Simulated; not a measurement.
# Lattice dynamics of CeO2 (Fm-3m)

Wanted: phonon frequencies of CeO2 (Fm-3m) and what follows from them.

Main program and level: unnamed code; DFT PBEsol+U, scalar-relativistic, plane waves, PAW.

Experimental background.

“New synchrotron powder diffraction facility for long-duration experiments” (2017, pmc:5294393) reports for CeO2, cubic fluorite, by synchrotron X-ray powder diffraction, refinement (NIST standard powder, 100 micrometre thin sample, 25 keV beam): lattice constant a (cubic a, average of weekly measurements over 17 weeks) 5.41168 ± 2e-05 Å [Average of repeated refinements on a certified reference powder (certified a = 5.41165 …].

“Probing individual layers in functional oxide multilayers by wavelength-dependent Raman scattering” (2012, arxiv:1205.3334) reports for CeO2, fluorite, by Raman scattering (strain-free reference powder, 300 K): Raman mode (F2g) about 465 cm⁻¹.

This is a report of a sequence of runs, with most program output left out.

### Step 1. The structure

It takes space group Fm-3m (No. 225, cubic). The conventional cell has a = 5.407 Å, b = 5.407 Å, c = 5.407 Å, α = 90.00°, β = 90.00°, γ = 90.00°. Nearest to Ce lie 8 O at 2.34 Å. Nearest to O lie 4 Ce at 2.34 Å. Farther neighbours and most contacts between anions are not listed.

### Step 2. Bringing the structure to rest

Harmonic phonons are second derivatives at a point where the forces vanish, and they are wanted at zero stress, so atoms and cell are relaxed first.

input.yaml

```yaml
crystal:
  lattice:
    - [0.0, 2.70365, 2.70365]
    - [2.70365, 0.0, 2.70365]
    - [2.70365, 2.70365, 0.0]
  atoms:
    - { symbol: Ce, position: [0.0, 0.0, 0.0] }
    - { symbol: O, position: [0.25, 0.25, 0.25] }
    - { symbol: O, position: [0.75, 0.75, 0.75] }
kpoints:
  mp_grid: { grid: [8, 8, 8] }
hamiltonian:
  xc: pbesol
  hubbard:
    sites: [{ species: Ce, l: f, u_eff: 5.0 }]
    projectors: ortho-atomic
scf:
  occupations: { method: gaussian, width: 0.02 }
output:
  forces: true
  stress: true
  eigenvalues: true
relax:
  adjacent_minimum: "off"
  f_tol: 0.005
  max_steps: 80
  cell: { stress_tol: 0.05 }
```

The run is started by

```sh
$ dft run input.yaml --threads 4 --pin off --max-ram 15360MiB --backend cpu --events-out ev --progress --plain --runs-dir out
```

It took 2.3 s on 4 threads of Intel Xeon Platinum 8375C at 2.90GHz (Ice Lake), shared host; peak memory 0.43 GiB; 7.3 s of CPU time.

Little changed from the start: no atom moved by 0.005 Å and no cell edge by 0.1 %.

Numbers from this step:

* pressure: 0.01041 GPa
* gap on the k-mesh: 2.378 eV
* volume per atom: 13.20 Å³
* direct gap on mesh: 2.542 eV

In this step the volume went from 13.18 to 13.20 Å³/atom.

### Step 3. Bringing the structure to rest

The relaxation is repeated from its end on the same settings, as a check that it has come to rest.

input.yaml, as its differences from that of step 2:

```diff
@@ -2,5 +2,5 @@
   lattice:
-    - [0.0, 2.70365, 2.70365]
-    - [2.70365, 0.0, 2.70365]
-    - [2.70365, 2.70365, 0.0]
+    - [0.0, 2.7050933668, 2.7050933668]
+    - [2.7050933668, 0.0, 2.7050933668]
+    - [2.7050933668, 2.7050933668, 0.0]
   atoms:
```

Run time: 1.6 s. Hardware: 4 threads; peak memory 0.42 GiB.

Little changed from the start: no atom moved by 0.005 Å and no cell edge by 0.1 %.

In this step the volume went from 13.20 to 13.20 Å³/atom.

### Step 4. Tight relaxation

Phonons need a cell at rest on their own settings, so the relaxation is repeated with tight tolerances on forces and stress, using the mesh and the filling of the phonon run that follows.

input.yaml, as its differences from that of step 3:

```diff
@@ -17,3 +17,3 @@
 scf:
-  occupations: { method: gaussian, width: 0.02 }
+  occupations: { method: fixed }
 output:
@@ -24,4 +24,4 @@
   adjacent_minimum: "off"
-  f_tol: 0.005
-  max_steps: 80
-  cell: { stress_tol: 0.05 }
+  f_tol: 0.001
+  max_steps: 60
+  cell: { stress_tol: 0.01 }
```

Elapsed: 2 s, on 4 threads; peak memory 0.42 GiB.

Little changed from the start: no atom moved by 0.005 Å and no cell edge by 0.1 %.

Numbers from this step:

| Quantity | Value |
| --- | --- |
| pressure | -0.008074 GPa |
| direct gap on mesh | 2.541 eV |

The forces vanish by symmetry and the pressure is -0.008 GPa, within the tolerances set. The cell now holds 13.20 Å³/atom.

### Step 5. Modes at Γ

The zone centre is the only wavevector solved here; it holds the modes that light can see, as far as symmetry allows. The response to a homogeneous field gives the Born charges and the dielectric tensor.

input.yaml, the sections that differ from step 4:

```yaml
crystal:
  lattice:
    - [0.0, 2.705177073, 2.705177073]
    - [2.705177073, 0.0, 2.705177073]
    - [2.705177073, 2.705177073, 0.0]
  atoms:
    - { symbol: Ce, position: [0.0, 0.0, 0.0] }
    - { symbol: O, position: [0.25, 0.25, 0.25] }
    - { symbol: O, position: [0.75, 0.75, 0.75] }
scf:
  occupations: { method: fixed }
  convergence: { dr2_threshold: 1.0e-10 }
output:
  eigenvalues: true
phonons:
  method: dfpt
  dielectric: true
  rigid_motions: translations
# kpoints, hamiltonian: as in step 4
# relax: removed
```

Wall time 22 s (4 threads); peak memory 0.73 GiB.

Numbers from this step:

```yaml
sum_rule_residual_before_enforcement: 9.22e-5 eV/Å²
miss_of_the_charge_sum_rule: 4.02e-4 e
estimated_error_of_the_dielectric_tensor: 0.01881
estimated_error_of_the_born_charges: 0.01893 e
point_group: m-3m
highest_optical_mode_at_the_zone_centre_no_lo_to_term: 446.9 cm⁻¹
lowest_optical_zone_centre_mode: 279.6 cm⁻¹
mean_high_frequency_dielectric_constant: 6.490
largest_born_charge_third_of_the_trace: 5.552 e
mean_static_dielectric_constant: 25.31
top_of_the_zone_centre_spectrum_with_the_field: 552.0 cm⁻¹
```

Without the LO-TO term. Patterns of degenerate modes are one choice out of their space. The modes at Γ (shares of kinetic energy by element, %):

```
mode  frequency (cm⁻¹)  symmetry  Ce %  O %
   1               0.0  acoustic    81   19
   2               0.0  acoustic    81   19
   3               0.0  acoustic    81   19
   4             279.6       T1u    19   81
   5             279.6       T1u    19   81
   6             279.6       T1u    19   81
   7             446.9       T2g     0  100
   8             446.9       T2g     0  100
   9             446.9       T2g     0  100
```

Displacements in mode 4 (279.6 cm⁻¹), the largest set to 1:
```
Ce1 -0.23  0.00  0.00
O2   1.00  0.00  0.00
O3   1.00  0.00  0.00
```

Displacements in mode 7 (446.9 cm⁻¹), the largest set to 1:
```
Ce1  0.00  0.00  0.00
O2   0.00  0.28 -1.00
O3   0.00 -0.28  1.00
```

Optical modes at the zone centre, without and with the macroscopic field of the longitudinal modes; each column is sorted by frequency, so a row need not hold one and the same mode. Modes with and without the field, by row:

```
rank among optical modes  no field (cm⁻¹)  q along (1, 0, 0) (cm⁻¹)
                       1            279.6                     279.6
                       2            279.6                     279.6
                       3            279.6                     446.9
                       4            446.9                     446.9
                       5            446.9                     446.9
                       6            446.9                       552
```

Born charge (rows field, columns displacement) (e), principal values of the symmetric part by kind of site:

```
atom  atoms with these values    low  middle   high   mean
 Ce1                        1   5.55    5.55   5.55   5.55
  O2                        2  -2.78   -2.78  -2.78  -2.78
```

In full for O2:

```
-2.78  0.00  0.00
 0.00 -2.78  0.00
 0.00  0.00 -2.78
```

High-frequency dielectric tensor:

```
6.49 0.00 0.00
0.00 6.49 0.00
0.00 0.00 6.49
```

Static dielectric tensor (ions relaxed, fixed cell):

```
25.31  0.00  0.00
 0.00 25.31  0.00
 0.00  0.00 25.31
```

Transverse modes. Infrared lines, with heights relative to the strongest:

```
position (cm⁻¹)  label  relative intensity
            280    T1u                 100
            447    T2g                 0.0
```

Before it was imposed, the acoustic sum rule was missed by 9.2e-5 eV/Å² and the charge sum rule by 4.0e-4 e. Small misses are needed for a sound result but don't prove that mesh and cutoff are converged. The lowest optical mode is real, 280 cm⁻¹.

### Step 6. Summary of results

| Property | Result |
| --- | --- |
| space group after relaxation (within 0.01 Å) | Fm-3m |
| volume per atom | 13.2 Å³ |
| gap on the k-mesh | 2.38 eV |
| highest optical mode at the zone centre (no LO-TO term) | 447 cm⁻¹ |
| top of the zone-centre spectrum with the field | 552 cm⁻¹ |
| lowest optical zone-centre mode | 280 cm⁻¹ |
| mean high-frequency dielectric constant | 6.49 |
| mean static dielectric constant | 25.3 |
| largest Born charge (third of the trace) | 5.55 e |
| imaginary modes at Γ (the only wavevector solved) | none |

In words: The structure is stable against zone-centre distortions, since no mode there is imaginary; other wavevectors were not solved, so zone-boundary instabilities are untested. Without the field, the optical modes at Γ span 280 to 447 cm⁻¹. No dispersion was computed. The highest mode in this list at Γ, 446.9 cm⁻¹, is mostly motion of O (100 % of the kinetic energy). With the macroscopic field of the longitudinal modes the top of the zone-centre spectrum lies at 552 cm⁻¹, against 447 cm⁻¹ without it. Lattice motion raises the mean dielectric constant from 6.490 to 25.31. The strongest infrared line is at 280 cm⁻¹. Spin-orbit coupling is left out, which can matter for the heavy elements here. These are harmonic frequencies at zero temperature: anharmonic shifts, linewidths and thermal expansion are left out.

Computed beside measured:

```
              quantity  measured   PBEsol+U, PAW
lattice constant a (Å)   5.41168  5.410 (-0.0 %)
Raman mode, F2g (cm⁻¹)       465    447 (-3.9 %)
```

Measured values from pmc:5294393 (2017) and arxiv:1205.3334 (2012).

Verdict: The lattice constant a matches within 0.05 %: good agreement. The Raman mode is off by -3.9 %: fair agreement. The grades are ours: good and fair within 0.7 and 1.5 % for the lattice constant a and 3 and 7 % for the Raman mode. Zero-point motion and thermal expansion (measured at up to 300 K) are not in the computed lattice constants and Raman mode.

[Logs are printed without paths, hosts, clocks, repeated set-up lines and the standing remarks that a program may print on its own settings, such as how far it seeks lower states.]

[Hosts, paths, dates, database ids (printed as entryN), source tags and the programs' standing remarks are cut or masked in the printed files.]
